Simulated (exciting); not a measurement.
## S K-edge absorption of SiS2, all-electron BSE

How far do the exchange and direct terms reshape the S K edge of SiS2?

Method: X-ray absorption, core-level Bethe-Salpeter equation, exchange and statically screened direct term, Tamm-Dancoff, all-electron LAPW+lo PBEsol, in exciting sodium.

## Step 1: The structure

It takes space group Ibam (No. 72, orthorhombic). The conventional cell has a = 5.564 Å, b = 9.545 Å, c = 5.552 Å, α = 90.00°, β = 90.00°, γ = 90.00°. Nearest to S lie 2 Si at 2.13 Å. Nearest to Si lie 4 S at 2.13 Å. Farther neighbours and most contacts between anions are not listed.

Structure file:

```
S Si
1.0
    -2.78200    4.77250    2.77600
     2.78200   -4.77250    2.77600
     2.78200    4.77250   -2.77600
S Si
4 2
Direct
  0.38180 0.70880 0.09060
  0.61820 0.29120 0.90940
  0.88180 0.79120 0.67300
  0.11820 0.20880 0.32700
  0.25000 0.25000 0.00000
  0.75000 0.75000 0.00000
```

Differences between curves are given as r.m.s. difference over r.m.s. height.

## Step 2: The self-consistent potential

The species files are the program's own, with muffin-tin radii set in the input.

The input, input.xml:

```
<input>
  <title>SiS2</title>
  <structure speciespath="." autormt="false" epslat="1.0e-5">
    <crystal>
      <basevect>-5.2572180777 9.0187179281 5.2458797210</basevect>
      <basevect>5.2572180777 -9.0187179281 5.2458797210</basevect>
      <basevect>5.2572180777 9.0187179281 -5.2458797210</basevect>
    </crystal>
    <species speciesfile="S.xml" rmt="1.670">
      <atom coord="0.3818000000 0.7088000000 0.0906000000"/>
      <atom coord="0.6182000000 0.2912000000 0.9094000000"/>
      <atom coord="0.8818000000 0.7912000000 0.6730000000"/>
      <atom coord="0.1182000000 0.2088000000 0.3270000000"/>
    </species>
    <species speciesfile="Si.xml" rmt="2.240">
      <atom coord="0.2500000000 0.2500000000 0.0000000000"/>
      <atom coord="0.7500000000 0.7500000000 0.0000000000"/>
    </species>
  </structure>
  <groundstate do="fromscratch" xctype="GGA_PBE_SOL" ngridk="3 3 3" rgkmax="7" gmaxvr="14" nempty="8" swidth="0.001" maxscl="100" epsengy="1e-5"/>
</input>
```

The run is started by

```sh
$ OMP_NUM_THREADS=1 mpirun -n 2 exciting
```

Numbers of over 12 decimals in the logs are rounded to 6 here.

Log:

```text
EXCITING SODIUM started
********************************************************************************
* Ground-state run starting from atomic densities                              *
********************************************************************************
+ Starting initialization                                                      +
[... lattice and species ...]
 Spin treatment                             :    spin-unpolarised
 Number of Bravais lattice symmetries       :       8
[...]
valence-band maximum at    6      0.6667  0.3333  0.3333
     conduction-band minimum at    8      0.6667  0.6667  0.3333
+ Self-consistent loop stopped                                                 +
 STATE.OUT is written
********************************************************************************
* Groundstate module stopped                                                   *
********************************************************************************
 Total time spent (seconds)                 :       193.27
| EXCITING SODIUM stopped                                                      =
[key lines of the parts left out:]
Total energy                               :     -2173.43049844
Fermi energy                               :         0.13036022
```

It took 3.2 min on 2 MPI ranks of Arm Neoverse V1, shared host.

The mesh shows a gap of 2.87 eV. Core levels (Dirac, from the valence top):

| atom | level | energy (eV) |
| --- | --- | --- |
| S | 1s1/2 | -2394.3 |
| S | 2s1/2 | -204.2 |
| S | 2p1/2 | -150.1 |
| S | 2p3/2 | -148.8 |
| Si | 1s1/2 | -1777.0 |
| Si | 2s1/2 | -133.9 |
| Si | 2p1/2 | -90.6 |
| Si | 2p3/2 | -90.0 |

## Step 3: A richer basis for the empty states

Each species file gets more local orbitals, built from u and its energy derivative at 0.15 Ha and u at 0.9 Ha.

input.xml is that of step 2.

The input, SPECIES.xml, added lines:

```
<lo l="L">  <!-- L = 0, 1, 2 -->
  <wf matchingOrder="0" trialEnergy="0.1500" searchE="false"/>
  <wf matchingOrder="1" trialEnergy="0.1500" searchE="false"/>
  <wf matchingOrder="0" trialEnergy="0.9000" searchE="false"/>
</lo>
```

The run is started by

```sh
$ OMP_NUM_THREADS=1 mpirun -n 2 exciting
```

Log:

```text
EXCITING SODIUM started
********************************************************************************
* Ground-state run starting from atomic densities                              *
********************************************************************************
+ Starting initialization                                                      +
[... lattice and species ...]
 Spin treatment                             :    spin-unpolarised
 Number of Bravais lattice symmetries       :       8
[...]
valence-band maximum at    6      0.6667  0.3333  0.3333
     conduction-band minimum at    8      0.6667  0.6667  0.3333
+ Self-consistent loop stopped                                                 +
 STATE.OUT is written
********************************************************************************
* Groundstate module stopped                                                   *
********************************************************************************
 Total time spent (seconds)                 :       200.30
| EXCITING SODIUM stopped                                                      =
[key lines of the parts left out:]
Total energy                               :     -2173.43286711
Fermi energy                               :         0.13072186
```

The job ended after 3.4 min (2 MPI ranks).

Against the first ground state the total energy moves by -11 meV an atom and the gap by 0.00 eV.

## Step 4: Screening, kernels and BSE for S atom 1

The absorber has 2 Si at 2.13 Å (bent, 81°, site symmetry m).

input.xml, as its differences from that of step 3:

```diff
@@ -19,3 +19,20 @@
   </structure>
-  <groundstate do="fromscratch" xctype="GGA_PBE_SOL" ngridk="3 3 3" rgkmax="7" gmaxvr="14" nempty="8" swidth="0.001" maxscl="100" epsengy="1e-5"/>
+  <groundstate do="skip" xctype="GGA_PBE_SOL" ngridk="3 3 3" rgkmax="7" gmaxvr="14" nempty="8" swidth="0.001" maxscl="100" epsengy="1e-5"/>
+  <xs xstype="BSE" ngridk="3 3 2" ngridq="3 3 2" vkloff="0.097 0.273 0.493" rgkmax="7" nempty="53" gqmax="3" lmaxapwwf="5" lmaxemat="2" broad="0.01654" tevout="true">
+    <energywindow intv="87.652 89.269" points="439"/>
+    <screening screentype="full" nempty="86"/>
+    <BSE xas="true" xasspecies="1" xasatom="1" xasedge="K" bsetype="singlet" nstlxas="1 49"/>
+    <qpointset>
+      <qpoint>0 0 0</qpoint>
+    </qpointset>
+    <plan>
+      <doonly task="xsgeneigvec"/>
+      <doonly task="writepmatxs"/>
+      <doonly task="scrgeneigvec"/>
+      <doonly task="scrwritepmat"/>
+      <doonly task="screen"/>
+      <doonly task="scrcoulint"/>
+      <doonly task="exccoulint"/>
+    </plan>
+  </xs>
 </input>
```

The input, input.xml for the last start (plan only):

```
  <plan>
    <doonly task="bse"/>
  </plan>
```

The run is started by

```sh
$ OMP_NUM_THREADS=1 mpirun -n 2 exciting
$ OMP_NUM_THREADS=2 exciting
```

Log:

```text
| EXCITING SODIUM started for task xsgeneigvec ( 301)                          =
One-shot GS runs for BSE calculations
One-shot GS runs for k+qmt/2 grids
Info(xsgeneigvec): Generating eigenvectors for Q-point      1
Info(xsgeneigvec): Generation of eigenvectors finished
| EXCITING SODIUM started for task writepmatxs ( 320)                          =
Info(writepmatxs): Momentum matrix elements finished
| EXCITING SODIUM started for task scrgeneigvec ( 401)                         =
One-shot GS runs for BSE calculations
One-shot GS runs for k+qmt/2 grids
[...]
Info(setup_bse_block): Setting up RR part of hamiltonian
Info(setup_bse_block): Singlet spin state
Info(bse): Diagonalizing RR Hamiltonian (TDA)
Info(bse): Invoking Lapack routine ZHEEVR
      1764 eigen solutions found in the interval:
         i1=       1 i2=    1764
Info(bse): Writing excition energies and oscillator strengths to text file.
Info(makespectrum_dist): Making spectrum using formula for coupling with time reversed AR basis.
Info(makespectrum_dist): Using formalism for vanishing momentum transfer.
Info(writederived): Writing quantities derived from the macroscopic dielectric function.
Info(bselauncher): Spectrum finished for iqmt=  1
Info(bselauncher): All done for BSE type singlet
```

Run time: 35 min. Hardware: 2 MPI ranks.

Wall time by task: xsgeneigvec 34 s, writepmatxs 7.4 s, scrgeneigvec 34 s, scrwritepmat 6.9 s, screen 8 min, scrcoulint 11 min, exccoulint 14 min, bse 6 s.

The S K spectrum of S atom 1 (energy from the Kohn–Sham onset, core level to the lowest empty state found on the meshes used, 2397.13 eV; the ground-state mesh sets it, and the shifted mesh has its lowest transition 0.06 eV above it; Im ε scaled to the maximum of the singlet run; cut below the end of the band set):

| E (eV) | isotropic | ε ∥ a | ε ∥ b | ε ∥ c |
| --- | --- | --- | --- | --- |
| -6.0 | 0.02 | 0.02 | 0.02 | 0.04 |
| -5.5 | 0.03 | 0.02 | 0.02 | 0.05 |
| -5.0 | 0.04 | 0.03 | 0.02 | 0.06 |
| -4.5 | 0.05 | 0.03 | 0.03 | 0.08 |
| -4.0 | 0.06 | 0.04 | 0.04 | 0.11 |
| -3.5 | 0.09 | 0.05 | 0.05 | 0.18 |
| -3.0 | 0.16 | 0.08 | 0.07 | 0.33 |
| -2.5 | 0.33 | 0.12 | 0.10 | 0.77 |
| -2.0 | 0.83 | 0.21 | 0.18 | 2.12 |
| -1.5 | 0.85 | 0.47 | 0.38 | 1.70 |
| -1.0 | 0.86 | 1.05 | 0.86 | 0.66 |
| -0.5 | 0.97 | 1.26 | 1.24 | 0.42 |
| 0.0 | 0.79 | 0.88 | 1.05 | 0.44 |
| 0.5 | 0.69 | 0.70 | 0.76 | 0.60 |
| 1.0 | 0.62 | 0.46 | 0.54 | 0.87 |
| 1.5 | 0.53 | 0.35 | 0.43 | 0.81 |
| 2.0 | 0.39 | 0.32 | 0.36 | 0.50 |
| 2.5 | 0.36 | 0.36 | 0.34 | 0.38 |
| 3.0 | 0.35 | 0.38 | 0.34 | 0.32 |
| 3.5 | 0.36 | 0.41 | 0.34 | 0.32 |
| 4.0 | 0.42 | 0.50 | 0.40 | 0.35 |
| 4.5 | 0.48 | 0.59 | 0.51 | 0.36 |
| 5.0 | 0.43 | 0.49 | 0.47 | 0.33 |
| 5.5 | 0.35 | 0.43 | 0.37 | 0.24 |
| 6.0 | 0.32 | 0.35 | 0.40 | 0.22 |
| 6.5 | 0.29 | 0.30 | 0.37 | 0.19 |
| 7.0 | 0.30 | 0.31 | 0.37 | 0.21 |
| 7.5 | 0.33 | 0.35 | 0.38 | 0.27 |
| 8.0 | 0.30 | 0.29 | 0.32 | 0.29 |
| 8.5 | 0.29 | 0.26 | 0.29 | 0.31 |
| 9.0 | 0.25 | 0.22 | 0.24 | 0.30 |
| 9.5 | 0.26 | 0.20 | 0.25 | 0.33 |
| 10.0 | 0.26 | 0.20 | 0.25 | 0.33 |
| 10.5 | 0.27 | 0.22 | 0.26 | 0.32 |
| 11.0 | 0.27 | 0.27 | 0.26 | 0.28 |
| 11.5 | 0.27 | 0.30 | 0.27 | 0.23 |
| 12.0 | 0.29 | 0.32 | 0.30 | 0.24 |
| 12.5 | 0.30 | 0.34 | 0.32 | 0.25 |
| 13.0 | 0.30 | 0.32 | 0.31 | 0.27 |
| 13.5 | 0.30 | 0.31 | 0.30 | 0.28 |
| 14.0 | 0.27 | 0.29 | 0.26 | 0.26 |
| 14.5 | 0.24 | 0.27 | 0.22 | 0.25 |
| 15.0 | 0.23 | 0.26 | 0.20 | 0.24 |
| 15.5 | 0.25 | 0.26 | 0.22 | 0.25 |

Maxima (height): -1.8 eV (1.00), -0.6 eV (0.97), 4.4 eV (0.49), 7.4 eV (0.33) and 13.2 eV (0.30).

The Hamiltonian has 1764 rows. The lowest groups of eigenvalues and the brightest ones, on the scale above (the program counts from the shifted mesh's onset, 0.06 eV higher). Core spinors bring spin-forbidden partners, so dark means forbidden by spin or by symmetry, and the shifted mesh splits states that symmetry would keep together:

| energy (eV) | states within 10 meV | relative strength |
| --- | --- | --- |
| -1.815 | 2 | 1.00 |
| -1.025 | 2 | 0.37 |
| -0.662 | 2 | 0.17 |
| -0.509 | 2 | 0.33 |
| -0.407 | 2 | 0.16 |
| -0.364 | 2 | 0.031 |
| 0.560 | 2 | 0.095 |
| 1.468 | 2 | 0.057 |

## Step 5: Independent particles

input.xml, as its differences from that of step 4:

```diff
@@ -23,3 +23,3 @@
     <screening screentype="full" nempty="86"/>
-    <BSE xas="true" xasspecies="1" xasatom="1" xasedge="K" bsetype="singlet" nstlxas="1 49"/>
+    <BSE xas="true" xasspecies="1" xasatom="1" xasedge="K" bsetype="IP" nstlxas="1 49"/>
     <qpointset>
@@ -28,9 +28,3 @@
     <plan>
-      <doonly task="xsgeneigvec"/>
-      <doonly task="writepmatxs"/>
-      <doonly task="scrgeneigvec"/>
-      <doonly task="scrwritepmat"/>
-      <doonly task="screen"/>
-      <doonly task="scrcoulint"/>
-      <doonly task="exccoulint"/>
+      <doonly task="bse"/>
     </plan>
```

The run is started by

```sh
$ OMP_NUM_THREADS=2 exciting
```

Log:

```text
| EXCITING SODIUM started for task bse ( 445)                                  =
Info(bselauncher): Init time:    0.640687
Info(bselauncher): Setting up and diagonalizing BSE Hamiltonian.
Info(bselauncher): Using momentum transfer vectors from list :   1 to  1
Info(bselauncher): Distributing qmt-points over   1 processes.
Info(bselauncher): BSE type: IP
Info(bselauncher): Momentum transfer list index: iqmt=  1
Info(bselauncher): Momentum transfer: vqmtl=   0.000   0.000   0.000
Info(bse): Inspecting occupations...
Info(setranges_modxs): Number of non-reduced k-points:       18
[...]
highest unoccupied state:  65
  Opening gap with a scissor of:      0.000/H      0.000/eV
Info(select_transitions): Number of participating transitions:    1764
Info(bse): Selecting transitions...
Info(bse):bsegap (eV):  2397.190040
Info(bse): IP requested, nothing much to do
Info(bse): Writing excition energies and oscillator strengths to text file.
Info(makespectrum_dist): Making spectrum using formula for coupling with time reversed AR basis.
Info(makespectrum_dist): Using formalism for vanishing momentum transfer.
Info(writederived): Writing quantities derived from the macroscopic dielectric function.
Info(bselauncher): Spectrum finished for iqmt=  1
Info(bselauncher): All done for BSE type IP
```

Wall time 1.5 s (2 threads).

Maxima (height): 1.8 eV (0.58), 3.3 eV (0.71), 5.7 eV (0.52), 9.1 eV (0.42) and 14.5 eV (0.41); 1 lower ones aren't listed. Against the singlet run the r.m.s. difference is 70 %. Moving the earlier curve by +3.5 eV leaves 31 %. The highest maximum lies at 3.3 eV (0.71), against -1.8 eV (1.00).

## Step 6: Exchange alone

input.xml, as its differences from that of step 5:

```diff
@@ -23,3 +23,3 @@
     <screening screentype="full" nempty="86"/>
-    <BSE xas="true" xasspecies="1" xasatom="1" xasedge="K" bsetype="IP" nstlxas="1 49"/>
+    <BSE xas="true" xasspecies="1" xasatom="1" xasedge="K" bsetype="RPA" nstlxas="1 49"/>
     <qpointset>
```

The run is started by

```sh
$ OMP_NUM_THREADS=2 exciting
```

Log:

```text
| EXCITING SODIUM started for task bse ( 445)                                  =
Info(bselauncher): Init time:    0.634781
Info(bselauncher): Setting up and diagonalizing BSE Hamiltonian.
Info(bselauncher): Using momentum transfer vectors from list :   1 to  1
Info(bselauncher): Distributing qmt-points over   1 processes.
Info(bselauncher): BSE type: RPA
Info(bselauncher): Momentum transfer list index: iqmt=  1
Info(bselauncher): Momentum transfer: vqmtl=   0.000   0.000   0.000
Info(bse): Inspecting occupations...
Info(setranges_modxs): Number of non-reduced k-points:       18
[...]
Info(setup_bse_block): Setting up RR part of hamiltonian
Info(setup_bse_block): Using RPA approximation
Info(bse): Diagonalizing RR Hamiltonian (TDA)
Info(bse): Invoking Lapack routine ZHEEVR
      1764 eigen solutions found in the interval:
         i1=       1 i2=    1764
Info(bse): Writing excition energies and oscillator strengths to text file.
Info(makespectrum_dist): Making spectrum using formula for coupling with time reversed AR basis.
Info(makespectrum_dist): Using formalism for vanishing momentum transfer.
Info(writederived): Writing quantities derived from the macroscopic dielectric function.
Info(bselauncher): Spectrum finished for iqmt=  1
Info(bselauncher): All done for BSE type RPA
```

The job ended after 7.5 s (2 threads).

Maxima (height): 1.8 eV (0.58), 3.3 eV (0.71), 5.7 eV (0.52), 9.1 eV (0.42) and 14.5 eV (0.41); 1 lower ones aren't listed. The spectrum is that of the independent-particle run within 1 %.

## Step 7: Coarser mesh

Changed against the first singlet run: k mesh from 3×3×2 to 2×2×1.

input.xml, as its differences from that of step 6:

```diff
@@ -20,6 +20,6 @@
   <groundstate do="skip" xctype="GGA_PBE_SOL" ngridk="3 3 3" rgkmax="7" gmaxvr="14" nempty="8" swidth="0.001" maxscl="100" epsengy="1e-5"/>
-  <xs xstype="BSE" ngridk="3 3 2" ngridq="3 3 2" vkloff="0.097 0.273 0.493" rgkmax="7" nempty="53" gqmax="3" lmaxapwwf="5" lmaxemat="2" broad="0.01654" tevout="true">
+  <xs xstype="BSE" ngridk="2 2 1" ngridq="2 2 1" vkloff="0.097 0.273 0.493" rgkmax="7" nempty="53" gqmax="3" lmaxapwwf="5" lmaxemat="2" broad="0.01654" tevout="true">
     <energywindow intv="87.652 89.269" points="439"/>
     <screening screentype="full" nempty="86"/>
-    <BSE xas="true" xasspecies="1" xasatom="1" xasedge="K" bsetype="RPA" nstlxas="1 49"/>
+    <BSE xas="true" xasspecies="1" xasatom="1" xasedge="K" bsetype="singlet" nstlxas="1 49"/>
     <qpointset>
@@ -28,3 +28,9 @@
     <plan>
-      <doonly task="bse"/>
+      <doonly task="xsgeneigvec"/>
+      <doonly task="writepmatxs"/>
+      <doonly task="scrgeneigvec"/>
+      <doonly task="scrwritepmat"/>
+      <doonly task="screen"/>
+      <doonly task="scrcoulint"/>
+      <doonly task="exccoulint"/>
     </plan>
```

The input, input.xml for the last start (plan only):

```
  <plan>
    <doonly task="bse"/>
  </plan>
```

The run is started by

```sh
$ OMP_NUM_THREADS=1 mpirun -n 2 exciting
$ OMP_NUM_THREADS=2 exciting
```

Log:

```text
| EXCITING SODIUM started for task xsgeneigvec ( 301)                          =
One-shot GS runs for BSE calculations
One-shot GS runs for k+qmt/2 grids
Info(xsgeneigvec): Generating eigenvectors for Q-point      1
Info(xsgeneigvec): Generation of eigenvectors finished
| EXCITING SODIUM started for task writepmatxs ( 320)                          =
Info(writepmatxs): Momentum matrix elements finished
| EXCITING SODIUM started for task scrgeneigvec ( 401)                         =
One-shot GS runs for BSE calculations
One-shot GS runs for k+qmt/2 grids
[...]
Info(setup_bse_block): Setting up RR part of hamiltonian
Info(setup_bse_block): Singlet spin state
Info(bse): Diagonalizing RR Hamiltonian (TDA)
Info(bse): Invoking Lapack routine ZHEEVR
       392 eigen solutions found in the interval:
         i1=       1 i2=     392
Info(bse): Writing excition energies and oscillator strengths to text file.
Info(makespectrum_dist): Making spectrum using formula for coupling with time reversed AR basis.
Info(makespectrum_dist): Using formalism for vanishing momentum transfer.
Info(writederived): Writing quantities derived from the macroscopic dielectric function.
Info(bselauncher): Spectrum finished for iqmt=  1
Info(bselauncher): All done for BSE type singlet
```

Run time: 5.5 min. Hardware: 2 MPI ranks.

These settings are cheaper. The spectrum differs from the singlet run by 8 % r.m.s. The highest maximum lies at -0.5 eV (1.04), against -1.8 eV (1.00). The first bright state moves from -1.81 to -1.85 eV. The lowest bare transition of this run lies at -0.02 eV, against 0.06. A coarse mesh samples few band energies, and it inflates the long-range part of the attraction.

| E (eV) | first run | this run |
| --- | --- | --- |
| -6.0 | 0.02 | 0.02 |
| -5.0 | 0.04 | 0.04 |
| -4.0 | 0.06 | 0.06 |
| -3.0 | 0.16 | 0.16 |
| -2.0 | 0.83 | 0.82 |
| -1.0 | 0.86 | 0.85 |
| 0.0 | 0.79 | 0.86 |
| 1.0 | 0.62 | 0.63 |
| 2.0 | 0.39 | 0.39 |
| 3.0 | 0.35 | 0.34 |
| 4.0 | 0.42 | 0.36 |
| 5.0 | 0.43 | 0.38 |
| 6.0 | 0.32 | 0.40 |
| 7.0 | 0.30 | 0.35 |
| 8.0 | 0.30 | 0.31 |
| 9.0 | 0.25 | 0.19 |
| 10.0 | 0.26 | 0.25 |
| 11.0 | 0.27 | 0.26 |
| 12.0 | 0.29 | 0.31 |
| 13.0 | 0.30 | 0.34 |
| 14.0 | 0.27 | 0.28 |
| 15.0 | 0.23 | 0.27 |

## Step 8: From independent particles to the full kernel

| level | curve passes 0.15 (eV) | highest maximum (eV) | its height |
| --- | --- | --- | --- |
| IP | -0.2 | 3.3 | 0.71 |
| RPA | -0.2 | 3.3 | 0.71 |
| singlet | -3.0 | -1.8 | 1.00 |

| E (eV) | IP | RPA | singlet |
| --- | --- | --- | --- |
| -6.0 | 0.01 | 0.01 | 0.02 |
| -5.0 | 0.01 | 0.01 | 0.04 |
| -4.0 | 0.01 | 0.01 | 0.06 |
| -3.0 | 0.02 | 0.02 | 0.16 |
| -2.0 | 0.03 | 0.03 | 0.83 |
| -1.0 | 0.06 | 0.06 | 0.86 |
| 0.0 | 0.22 | 0.21 | 0.79 |
| 1.0 | 0.42 | 0.42 | 0.62 |
| 2.0 | 0.56 | 0.56 | 0.39 |
| 3.0 | 0.64 | 0.64 | 0.35 |
| 4.0 | 0.54 | 0.54 | 0.42 |
| 5.0 | 0.41 | 0.41 | 0.43 |
| 6.0 | 0.50 | 0.50 | 0.32 |
| 7.0 | 0.37 | 0.37 | 0.30 |
| 8.0 | 0.36 | 0.36 | 0.30 |
| 9.0 | 0.42 | 0.42 | 0.25 |
| 10.0 | 0.31 | 0.31 | 0.26 |
| 11.0 | 0.32 | 0.32 | 0.27 |
| 12.0 | 0.32 | 0.32 | 0.29 |
| 13.0 | 0.35 | 0.35 | 0.30 |
| 14.0 | 0.40 | 0.40 | 0.27 |
| 15.0 | 0.39 | 0.39 | 0.23 |

## Step 9: Summary of results

| Item | Value |
| --- | --- |
| absorber and edge | S K, atom 1 |
| surroundings | 2 Si at 2.13 Å (bent, 81°, site symmetry m) |
| first bright state | -1.81 eV from the Kohn–Sham onset, on this mesh |
| highest maximum | -1.8 eV |
| cost of the BSE run | 35 min on 2 MPI ranks of Arm Neoverse V1, shared host; the last task ran on as many threads |

What this shows: Is a core exciton bound? Yes on this mesh: the first bright state (over 5 % of the brightest) lies at -1.81 eV from the Kohn–Sham onset and at -1.88 eV from the lowest bare transition of its own mesh. Exchange alone changes the independent-particle spectrum by 0.1 % r.m.s. With 18 k points the binding energies are rough, and fine structure above the first lines is partly noise of the mesh. The kernel cutoff is low for a compact core orbital, so the effect of exchange is a lower bound. The zero comes from the unshifted 3×3×3 ground-state mesh; it is exact only where the band minimum lies on that mesh. The Kohn–Sham onset, 2397 eV, is no photon energy (tabulated edge of the element: 2472 eV): the scale needs a rigid shift. Bands and screening come from semilocal DFT, whose small gap overscreens. Vibrations and energy-dependent lifetimes are left out. The structure is a published determination, not relaxed.

[Banner, clock and machine lines of the logs are left out without a mark of their own.]

[Logs are printed without paths, hosts, clocks, repeated set-up lines and the standing remarks that a program may print on its own settings, such as how far it seeks lower states.]

[Hosts, paths, dates, database ids (printed as entryN), source tags and the programs' standing remarks are cut or masked in the printed files.]
